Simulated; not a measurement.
# B2O3 (Cmc2_1): V_O (site 1), q = +2, part 2 of 3

Aim: the structure, spin and electronic states of V_O (site 1) in B2O3 (Cmc2_1) with charge +2. The model is a cell of 40 host atoms with 1 O taken out.

Plane-wave PAW DFT, PBEsol and HSE06; relaxation and single points of a defect supercell at fixed charge in a uniform background.

So far: Set-up; The atoms on their starting sites, PBEsol.

### 3. Relaxation

Level of this step: plane-wave PAW DFT, PBEsol; relaxation of all atoms of a supercell at fixed charge in a uniform background.

Each atom starts 0.05 Å or so off its site in a random direction: a symmetric start keeps its symmetry, and would miss off-centre moves and Jahn–Teller distortions.

Contents of qp2.relax/input.yaml:

```yaml
crystal:
  lattice:
    - [0.0, -4.62425029, -4.13440522]
    - [7.82613652, 0.0, -4.13440522]
    - [7.82613652, -4.62425029, 0.0]
  atoms:
    - { symbol: B, position: [0.05418, 0.378129, 0.287008] }
    - { symbol: B, position: [0.05418, 0.378129, 0.787008] }
    - { symbol: B, position: [0.55418, 0.878129, 0.287008] }
    - { symbol: B, position: [0.55418, 0.878129, 0.787008] }
    - { symbol: B, position: [0.128129, 0.80418, 0.030683] }
    - { symbol: B, position: [0.128129, 0.80418, 0.530683] }
    - { symbol: B, position: [0.628129, 0.30418, 0.030683] }
    - { symbol: B, position: [0.628129, 0.30418, 0.530683] }
    - { symbol: B, position: [0.462992, 0.469317, 0.19582] }
    - { symbol: B, position: [0.462992, 0.469317, 0.69582] }
    - { symbol: B, position: [0.962992, 0.969317, 0.19582] }
    - { symbol: B, position: [0.962992, 0.969317, 0.69582] }
    - { symbol: B, position: [0.219317, 0.212992, 0.121871] }
    - { symbol: B, position: [0.219317, 0.212992, 0.621871] }
    - { symbol: B, position: [0.719317, 0.712992, 0.121871] }
    - { symbol: B, position: [0.719317, 0.712992, 0.621871] }
    - { symbol: O, position: [0.127588, 0.372402, 0.127598] }
    - { symbol: O, position: [0.127588, 0.372402, 0.627598] }
    - { symbol: O, position: [0.627588, 0.872402, 0.127598] }
    - { symbol: O, position: [0.627588, 0.872402, 0.627598] }
    - { symbol: O, position: [0.122402, 0.877588, 0.122412] }
    - { symbol: O, position: [0.122402, 0.877588, 0.622412] }
    - { symbol: O, position: [0.622402, 0.377588, 0.122412] }
    - { symbol: O, position: [0.622402, 0.377588, 0.622412] }
    - { symbol: O, position: [0.460547, 0.120849, 0.169746] }
    - { symbol: O, position: [0.460547, 0.120849, 0.669746] }
    - { symbol: O, position: [0.960547, 0.620849, 0.169746] }
    - { symbol: O, position: [0.960547, 0.620849, 0.669746] }
    - { symbol: O, position: [0.370849, 0.710547, 0.498859] }
    - { symbol: O, position: [0.370849, 0.710547, 0.998859] }
    - { symbol: O, position: [0.870849, 0.210547, 0.498859] }
    - { symbol: O, position: [0.870849, 0.210547, 0.998859] }
    - { symbol: O, position: [0.080254, 0.001141, 0.289453] }
    - { symbol: O, position: [0.080254, 0.001141, 0.789453] }
    - { symbol: O, position: [0.580254, 0.501141, 0.289453] }
    - { symbol: O, position: [0.580254, 0.501141, 0.789453] }
    - { symbol: O, position: [0.251141, 0.330254, 0.379151] }
    - { symbol: O, position: [0.251141, 0.330254, 0.879151] }
    - { symbol: O, position: [0.751141, 0.830254, 0.379151] }
    - { symbol: O, position: [0.751141, 0.830254, 0.879151] }
  supercell: [1, 1, 1]
  defects: [{ vacancy: 23 }]
total_charge: 2
basis:
  ecutwfc: 420
  xc_grid: 2
hamiltonian:
  xc: pbesol
kpoints:
  mp_grid: { grid: [1, 1, 1] }
scf:
  occupations: { method: fixed }
  max_iter: 80
output:
  forces: true
  charged_corrections:
    epsilon: [3.12, 2.97, 3.02]
    static_epsilon: [6.32, 6.24, 6.26]
    defect_position: [0.622402, 0.377588, 0.622412]
relax:
  f_tol: 0.02
  max_steps: 60
  random_displacement: { amplitude: 0.05, seed: 27 }
checkpoint:
  write: "../qp2.relax.run"
  compress: false
  write_wavefunctions: true
  write_every: 100000
```

Run with:

```bash
> dft run input.yaml --threads 4 --pin off --max-ram 9420MiB --backend cpu --events-out ev --progress --plain --runs-dir out
```

Numbers of over 12 decimals in the logs are rounded to 6 here.

The log of the run:

```text
[...]
Crystal: 39 atoms, lattice volume = 299.248 Å³
Basis set: ecut = 420 eV, 5865 PW (Γ), exchange–correlation on 90×120×128 points (8 copies of the dense FFT grid, shifted against one another)
Bands: 131, of which v1, the nominal top of the filled ones, is band 92 counted from 1 (91 counted from 0)
Symmetry: 1 space group operations
k-points: 1
[...]
SCF iter   1: F=—  HF=-15388.051418 eV  |F-HF|=—  |Δ(HF+E_count)|=         —  Δρ=2.89e-2  dr2=6.45e0  ethr=1.77e-3  ⟨swp⟩=5.0  Hψ=438  notcnv=0  defer=37
[...]
SCF iter  13: F=-15386.197759 eV  HF=-15386.197759 eV  |F-HF|=5.62e-7  |Δ(HF+E_count)|=   9.62e-5  Δρ=2.68e-5  dr2=2.05e-6  ethr=5.43e-9  ⟨swp⟩=4.0  Hψ=425  notcnv=0
SCF 1 converged in 13 iterations: F = -15386.197759 eV  dr2 = 2.05e-6
[...]
relax step   1: F+E_penalty+E_count = -15386.19775886 eV  Δ(F+E_penalty+E_count) = +0.000e0 eV  max|allowed force component| = 5.983e0 eV/Å  Δτ_max = 0.0000 Å  (13 SCF iters, dr2 threshold 1.00e-5 eV, accepted)
[...]
relax step   2: F+E_penalty+E_count = -15389.52990236 eV  Δ(F+E_penalty+E_count) = -3.332e0 eV  max|allowed force component| = 5.272e0 eV/Å  Δτ_max = 0.1970 Å  (6 SCF iters, dr2 threshold 1.00e-4 eV, accepted)
relax step   3: F+E_penalty+E_count = -15391.89761669 eV  Δ(F+E_penalty+E_count) = -2.368e0 eV  max|allowed force component| = 1.884e0 eV/Å  Δτ_max = 0.1951 Å  (7 SCF iters, dr2 threshold 1.00e-4 eV, accepted)
relax step   4: F+E_penalty+E_count = -15392.30500872 eV  Δ(F+E_penalty+E_count) = -4.074e-1 eV  max|allowed force component| = 4.787e-1 eV/Å  Δτ_max = 0.1363 Å  (6 SCF iters, dr2 threshold 1.00e-4 eV, accepted)
relax step   5: F+E_penalty+E_count = -15392.32215285 eV  Δ(F+E_penalty+E_count) = -1.714e-2 eV  max|allowed force component| = 3.365e-1 eV/Å  Δτ_max = 0.0660 Å  (6 SCF iters, dr2 threshold 1.48e-5 eV, accepted)
relax step   6: F+E_penalty+E_count = -15392.33985091 eV  Δ(F+E_penalty+E_count) = -1.770e-2 eV  max|allowed force component| = 2.897e-2 eV/Å  Δτ_max = 0.0214 Å  (5 SCF iters, dr2 threshold 7.31e-6 eV, accepted)
[...]
relax step   7: F+E_penalty+E_count = -15392.34018143 eV  Δ(F+E_penalty+E_count) = -3.305e-4 eV  max|allowed force component| = 6.339e-3 eV/Å  Δτ_max = 0.0029 Å  (5 SCF iters, accepted)
NSCF: frozen V_eff on 1 k-points
the band table was solved once a step of the walk had ended and its energy, with any forces and stress, was formed, with the checks that follow a solve (752 applications of the Hamiltonian). They found nothing against the state; [...]
SCF converged after 5 iterations
Free energy (F): -15392.340181 eV
[...]
Internal energy: -15392.340181 eV  (E = F + TS)
E sigma→0 (E₀):  -15392.340181 eV
Fermi energy:    5.306754 eV
[...]
--- Forces (eV/Å), atoms counted from 1 ---
  atom   1  B     -0.00026060     0.00027362    -0.00086705
  atom   2  B      0.00227794     0.00091767     0.00198280
  atom   3  B     -0.00116689    -0.00102664    -0.00089753
  atom   4  B      0.00020415    -0.00206601    -0.00092093
  atom   5  B     -0.00144963    -0.00129265    -0.00015413
  atom   6  B      0.00545468     0.00229449     0.00258810
  atom   7  B      0.00500179    -0.00160482    -0.00062022
  atom   8  B      0.00083469     0.00221166    -0.00039153
  atom   9  B     -0.00196534     0.00175148     0.00444279
  atom  10  B     -0.00009814     0.00209159     0.00051263
  atom  11  B     -0.00024542    -0.00214079    -0.00088419
  atom  12  B      0.00004383     0.00116222     0.00169184
  atom  13  B      0.00212623    -0.00007951    -0.00228002
  atom  14  B     -0.00633822     0.00182968     0.00086026
  atom  15  B     -0.00378184    -0.00128457    -0.00060807
  atom  16  B      0.00254622    -0.00047161     0.00077581
  atom  17  O     -0.00159657    -0.00142949    -0.00069066
  atom  18  O      0.00116951    -0.00319548    -0.00232249
  atom  19  O      0.00143362    -0.00146848    -0.00063343
  atom  20  O     -0.00073588     0.00113750    -0.00041809
  atom  21  O      0.00011477    -0.00119651     0.00225651
  atom  22  O     -0.00015380    -0.00085092     0.00127317
  atom  23  O     -0.00299686     0.00098637     0.00104543
  atom  24  O     -0.00051336     0.00172359     0.00152016
[...]
atom  32  O     -0.00150158    -0.00230003     0.00086395
  atom  33  O      0.00035301    -0.00119287    -0.00065287
  atom  34  O      0.00234395     0.00082230    -0.00054276
  atom  35  O      0.00152860     0.00131487     0.00021722
  atom  36  O      0.00126193    -0.00137949    -0.00051596
  atom  37  O     -0.00220863     0.00020061     0.00131707
  atom  38  O     -0.00260378     0.00129345     0.00015908
  atom  39  O      0.00025412     0.00201518     0.00084883
  max |Σ_I F_I| component: 1.86e-5 eV/Å
[...]
F Makov-Payne    = -15390.423211  (F + E_corr1; no measured alignment; for a localised charge, not one spread in a band: unchecked)
[...]
--- Band table (eV) ---
[...]
--- Relaxed structure (7 steps of the walk, 7 accepted, 0 SCFs on fresh bases) ---
  F+E_penalty+E_count = -15392.34018143 eV   max|allowed force component| = 6.339e-3 eV/Å
  atoms:
    - { symbol: B, position: [0.056805, 0.384733, 0.283589] }
    - { symbol: B, position: [0.048636, 0.379326, 0.785811] }
    - { symbol: B, position: [0.558457, 0.879161, 0.285252] }
    - { symbol: B, position: [0.557700, 0.866078, 0.793809] }
    - { symbol: B, position: [0.128851, 0.806284, 0.031491] }
    - { symbol: B, position: [0.117588, 0.808849, 0.528078] }
    - { symbol: B, position: [0.630955, 0.293294, 0.043418] }
    - { symbol: B, position: [0.642147, 0.275451, 0.490142] }
    - { symbol: B, position: [0.454317, 0.472145, 0.191431] }
    - { symbol: B, position: [0.407425, 0.510168, 0.724777] }
    - { symbol: B, position: [0.966289, 0.968836, 0.193948] }
    - { symbol: B, position: [0.967489, 0.956794, 0.706996] }
    - { symbol: B, position: [0.217248, 0.206502, 0.134171] }
    - { symbol: B, position: [0.213545, 0.214429, 0.620984] }
    - { symbol: B, position: [0.722654, 0.714994, 0.121150] }
    - { symbol: B, position: [0.724816, 0.716736, 0.615491] }
    - { symbol: O, position: [0.123934, 0.370975, 0.131763] }
    - { symbol: O, position: [0.130000, 0.368925, 0.631342] }
    - { symbol: O, position: [0.619066, 0.869937, 0.130329] }
    - { symbol: O, position: [0.626421, 0.868503, 0.629334] }
    - { symbol: O, position: [0.128078, 0.882630, 0.117658] }
    - { symbol: O, position: [0.121374, 0.875938, 0.622606] }
    - { symbol: O, position: [0.619670, 0.377614, 0.124336] }
    - { symbol: O, position: [0.460485, 0.117028, 0.176677] }
    - { symbol: O, position: [0.467583, 0.119061, 0.664821] }
    - { symbol: O, position: [0.959139, 0.622299, 0.173615] }
    - { symbol: O, position: [0.958694, 0.620995, 0.668798] }
    - { symbol: O, position: [0.369213, 0.706753, 0.503592] }
    - { symbol: O, position: [0.370153, 0.709419, 0.999268] }
    - { symbol: O, position: [0.870078, 0.212835, 0.502820] }
    - { symbol: O, position: [0.870697, 0.210949, 0.999720] }
    - { symbol: O, position: [0.078488, 0.001069, 0.290809] }
    - { symbol: O, position: [0.081194, 0.000497, 0.789335] }
    - { symbol: O, position: [0.579381, 0.496625, 0.293524] }
    - { symbol: O, position: [0.585425, 0.497489, 0.787394] }
    - { symbol: O, position: [0.248288, 0.331426, 0.379303] }
    - { symbol: O, position: [0.251115, 0.335515, 0.881189] }
    - { symbol: O, position: [0.754688, 0.826751, 0.377924] }
    - { symbol: O, position: [0.754003, 0.823539, 0.883282] }
```

The job ended after 7.9 s (4 threads of Arm Neoverse V1, shared host; peak memory 0.47 GiB).

The steps of the relaxation:

```tsv
step	energy less that of the first step (eV)	largest force component (eV/Å)
1	0.0000	5.9833
2	-3.3321	5.2719
3	-5.6999	1.8841
4	-6.1072	0.4787
5	-6.1244	0.3365
6	-6.1421	0.0290
7	-6.1424	0.0063
```

The atoms that moved most (Å, from the sites as typed, ahead of the random displacement, the mean shift of all atoms taken out):

```tsv
atom	dx	dy	dz	length
B10	0.544	0.123	0.053	0.560
B8	-0.544	0.122	0.053	0.560
B12	-0.013	-0.073	0.025	0.078
B7	0.012	-0.072	0.025	0.078
B4	-0.043	-0.048	0.027	0.070
B13	0.043	-0.048	0.027	0.070
B6	0.014	0.060	0.016	0.064
B9	-0.014	0.060	0.016	0.064
```

Final coordinates:

```xyz
39
Lattice="0.0000 -4.6243 -4.1344 7.8261 0.0000 -4.1344 7.8261 -4.6243 0.0000" Properties=species:S:1:pos:R:3 pbc="T T T"
B     5.2304   -1.5741   -1.8255
B     9.1185   -3.8587   -1.7694
B     9.1129   -3.9015   -5.9437
B    12.9905   -6.2497   -5.8865
B     6.5565   -0.7415   -3.8662
B    10.4630   -2.9857   -3.8303
B     2.6352   -3.1185   -3.8212
B     5.9916   -5.2360   -3.7937
B     5.1932   -2.9861   -3.8304
B     9.6648   -5.2356   -3.7937
B     9.1001   -5.3652   -8.0006
B    13.0210   -7.7432   -7.9558
B     2.6662   -1.6251   -1.7520
B     6.5381   -3.8591   -1.7694
B     6.5438   -3.9020   -5.9438
B    10.4262   -6.1979   -5.9600
O     3.9345   -1.1824   -2.0462
O     7.8282   -3.5206   -2.0628
O     7.8282   -3.4654   -6.1561
O    11.7223   -5.8069   -6.1806
O     7.8284   -1.1363   -4.1787
O    11.7278   -3.4404   -4.1233
O     3.9283   -3.4405   -4.1232
O     2.2986   -2.9464   -2.3877
O     6.1348   -5.2365   -2.4254
O     6.2289   -5.2381   -6.5383
O    10.0941   -7.5259   -6.5311
O     9.4723   -4.0361   -4.4485
O    13.3724   -6.3325   -4.4634
O     5.6008   -6.3486   -4.4772
O     9.4749   -8.6493   -4.4720
O     2.2843   -1.7077   -0.3289
O     6.1813   -4.0255   -0.3377
O     6.1838   -4.0365   -4.4486
O    10.0557   -6.3483   -4.4772
O     5.5623   -2.9021   -2.3968
O     9.5221   -5.2361   -2.4254
O     9.4280   -5.2375   -6.5383
O    13.3578   -7.5712   -6.5222
```

The largest force component ends at 0.0063 eV/Å, within the tolerance of 0.02 eV/Å. The energy fell by 6.14 eV, counted from the randomly displaced start.

Neighbours of the ideal centre at the end:

```tsv
atom	distance (Å)
B8	1.937
B10	1.941
O30	2.328
O35	2.332
O34	2.399
O28	2.402
O25	2.460
O37	2.463
```

### 4. Single point

The energy is taken again at one point at (¼, ¼, ¼), on the same structure. This run also reports how far each state near the gap is spread.

The sampling is now one point at (¼, ¼, ¼).

Contents of qp2.quarter/input.yaml:

```yaml
crystal:
  checkpoint: "../qp2.relax.run"
  host: checkpoint
total_charge: 2
basis:
  ecutwfc: 420
  xc_grid: 2
hamiltonian:
  xc: pbesol
kpoints:
  mp_grid: { grid: [1, 1, 1], shift: [0.25, 0.25, 0.25] }
scf:
  occupations: { method: fixed }
  max_iter: 80
output:
  forces: true
  charged_corrections:
    epsilon: [3.12, 2.97, 3.02]
    static_epsilon: [6.32, 6.24, 6.26]
    defect_position: [0.622402, 0.377588, 0.622412]
  eigenvalues: true
  eigenstates: { localisation: true }
  populations: true
checkpoint:
  read: "../qp2.relax.run"
  write: "../qp2.quarter.run"
  compress: false
  write_wavefunctions: false
  write_every: 100000
```

The log of the run:

```text
[...]
crystal.checkpoint: the structure is that of <dir>, a `relax` run, at its step 7: its result, under pbesol at a charge of 2 e; 39 atoms read, 0 with a starting moment; crystal.structure_sha256 for this input is
[...]
Crystal: 39 atoms, lattice volume = 299.248 Å³
Basis set: ecut = 420 eV, 5865 PW (Γ), exchange–correlation on 90×120×128 points (8 copies of the dense FFT grid, shifted against one another)
Bands: 131, of which v1, the nominal top of the filled ones, is band 92 counted from 1 (91 counted from 0)
Symmetry: 1 space group operations
[...]
k-points: 1
[...]
iter 1 solved again at ethr=1.78e-6 eV; its pass at ethr=3.10e-3 eV (dr2=3.27e-3 eV) is discarded
[...]
SCF iter   6: F=-15392.531053 eV  HF=-15392.531053 eV  |F-HF|=7.80e-8  |Δ(HF+E_count)|=   1.17e-7  Δρ=4.67e-6  dr2=7.12e-8  ethr=5.43e-11  ⟨swp⟩=18.0  Hψ=927  notcnv=0
[...]
atom  28  O      0.02364723    -0.00462819    -0.03170610
  [... 1 atom left out ...]
  atom  30  O     -0.01781669    -0.04306109    -0.11127319
  [... 3 atoms left out ...]
  atom  34  O     -0.01853095    -0.01909707    -0.05101579
  atom  35  O      0.02255383    -0.05475970    -0.12024657
  [... 1 atom left out ...]
  atom  37  O      0.03415656    -0.00904314     0.04916605
  [... 2 atoms left out ...]
  max |Σ_I F_I| component: 4.38e-5 eV/Å
[...]
--- Band table (eV) ---
[...]
--- Löwdin populations: 39 sites ---
  site symbol       q [e]
     0      B      2.3739
     1      B      2.3647
     2      B      2.3705
  [... 4 atoms left out ...]
     7      B      2.2889
  [... 1 atom left out ...]
     9      B      2.2900
  [... 4 atoms left out ...]
    14      B      2.3708
  [... 9 atoms left out ...]
    24      O      6.2465
  [... 2 atoms left out ...]
    27      O      6.2561
  [... 1 atom left out ...]
    29      O      6.2459
  [... 3 atoms left out ...]
    33      O      6.2560
    34      O      6.2459
  [... 1 atom left out ...]
    36      O      6.2469
  [... 2 atoms left out ...]
  spilling = 0.007394 (of n_electrons = 184.000000)
[key lines of the parts left out:]
SCF converged after 6 iterations
Free energy (F): -15392.531053 eV
Fermi energy:    5.399300 eV
```

Elapsed: 2.9 s, on 4 threads; peak memory 0.55 GiB; 10 s of CPU time.

Under PBEsol at one point at (¼, ¼, ¼) the largest force component on this structure is 0.12 eV/Å, so it isn't at rest in these settings.

States next to the filling edge at the first k-point, on the run's own zero (eigenstates.tsv). The participation number counts the atoms that a state is spread over, of 39; bands count from 0.

```tsv
spin	band	energy (eV)	occupation	participation	largest share on	share
both	86	4.982	2.00	12.3	O20	0.16
both	87	5.086	2.00	8.5	O18	0.26
both	88	5.129	2.00	14.5	O21	0.12
both	89	5.175	2.00	10.9	O21	0.22
both	90	5.305	2.00	9.6	O21	0.23
both	91	5.399	2.00	10.6	O21	0.22
both	92	11.268	0.00	6.6	B8	0.27
both	93	11.945	0.00	6.2	B10	0.29
both	94	13.286	0.00	18.9	B8	0.13
both	95	14.131	0.00	27.2	B2	0.08
both	96	14.432	0.00	29.7	B12	0.09
```

Under PBEsol at one point at (¼, ¼, ¼), the highest filled state is spread over 11 of 39 atoms, and the lowest empty one, 5.87 eV above it, is spread over 7 of 39 atoms.

Löwdin populations of the atoms near the centre, and their excess over far atoms of the same element, which can also hold differences between inequivalent host sites (the log counts sites from 0):

```tsv
atom	distance from the centre (Å)	electrons	excess
B8	1.94	2.289	-0.084
B10	1.94	2.290	-0.083
O30	2.33	6.246	-0.069
O35	2.33	6.246	-0.069
O34	2.40	6.256	-0.058
O28	2.40	6.256	-0.058
O25	2.46	6.246	-0.068
O37	2.46	6.247	-0.068
```

### 5. Single point on the relaxed structure

The relaxed structure is kept and the sampling changed to a 2×2×2 shifted mesh.

The sampling is now a 2×2×2 shifted mesh.

Contents of qp2.mesh/input.yaml:

```yaml
crystal:
  checkpoint: "../qp2.relax.run"
  host: checkpoint
total_charge: 2
basis:
  ecutwfc: 420
  xc_grid: 2
hamiltonian:
  xc: pbesol
kpoints:
  mp_grid: { grid: [2, 2, 2], shift: [0.5, 0.5, 0.5] }
scf:
  occupations: { method: fixed }
  max_iter: 80
output:
  forces: true
  charged_corrections:
    epsilon: [3.12, 2.97, 3.02]
    static_epsilon: [6.32, 6.24, 6.26]
    defect_position: [0.622402, 0.377588, 0.622412]
  eigenvalues: true
checkpoint:
  read: "../qp2.relax.run"
  write: "../qp2.mesh.run"
  compress: false
  write_wavefunctions: false
  write_every: 100000
```

The log of the run:

```text
[...]
Crystal: 39 atoms, lattice volume = 299.248 Å³
Basis set: ecut = 420 eV, 5865 PW (Γ), exchange–correlation on 90×120×128 points (8 copies of the dense FFT grid, shifted against one another)
Bands: 131, of which v1, the nominal top of the filled ones, is band 92 counted from 1 (91 counted from 0)
Symmetry: 1 space group operations
[...]
k-points: 4 of 8 (time reversal used)
[...]
SCF iter   7: F=-15392.702373 eV  HF=-15392.702373 eV  |F-HF|=5.60e-9  |Δ(HF+E_count)|=   2.75e-7  Δρ=3.25e-6  dr2=2.66e-8  ethr=5.43e-11  ⟨swp⟩=16.2  Hψ=3164  notcnv=0
SCF 1 converged in 7 iterations: F = -15392.702373 eV  dr2 = 2.66e-8
[...]
SCF converged after 7 iterations
Free energy (F): -15392.702373 eV
[...]
Internal energy: -15392.702373 eV  (E = F + TS)
E sigma→0 (E₀):  -15392.702373 eV
Fermi energy:    5.454232 eV
[...]
--- Forces (eV/Å), atoms counted from 1 ---
  atom   1  B      0.02785416    -0.00723589     0.05382917
  atom   2  B      0.00835273    -0.02015861    -0.02070445
  atom   3  B     -0.00290440    -0.02229929     0.03703706
  [... 4 atoms left out ...]
  atom   8  B      0.04826029     0.02908418     0.07444307
  [... 1 atom left out ...]
  atom  10  B     -0.04757270     0.02849226     0.07537916
  [... 4 atoms left out ...]
  atom  15  B     -0.00203461    -0.02228451     0.03726723
  [... 9 atoms left out ...]
  atom  25  O     -0.00068160    -0.00041355    -0.01752559
  [... 2 atoms left out ...]
  atom  28  O     -0.00021429    -0.01663207    -0.07431923
  [... 1 atom left out ...]
  atom  30  O     -0.01521066    -0.05265393    -0.09337758
  [... 3 atoms left out ...]
  atom  34  O      0.00130643    -0.01653499    -0.07346992
  atom  35  O      0.01481766    -0.04928080    -0.09203298
  [... 1 atom left out ...]
  atom  37  O     -0.00014626     0.00049678    -0.01744792
  [... 2 atoms left out ...]
  max |Σ_I F_I| component: 8.19e-5 eV/Å
[...]
--- Band table (eV) ---
[...]
[... further k-points left out ...]
```

Wall time 7.8 s (4 threads); peak memory 1 GiB; 30 s of CPU time.

Under PBEsol at a 2×2×2 shifted mesh the largest force component on this structure is 0.10 eV/Å. Filled and empty levels lie 5.75 eV apart.

(Part 2 of 3 ends here.)

[Logs are printed without paths, hosts, clocks, repeated set-up lines and the standing remarks that a program may print on its own settings, such as how far it seeks lower states.]

[Hosts, paths, dates, database ids (printed as entryN), source tags and the programs' standing remarks are cut or masked in the printed files.]

[A defect's name tells the site on which it was built; relaxed atoms can leave that site.]

[For some hosts the program warned that the k-mesh of the response run may be too coarse for force constants and the static dielectric constant; such warnings are not shown here.]
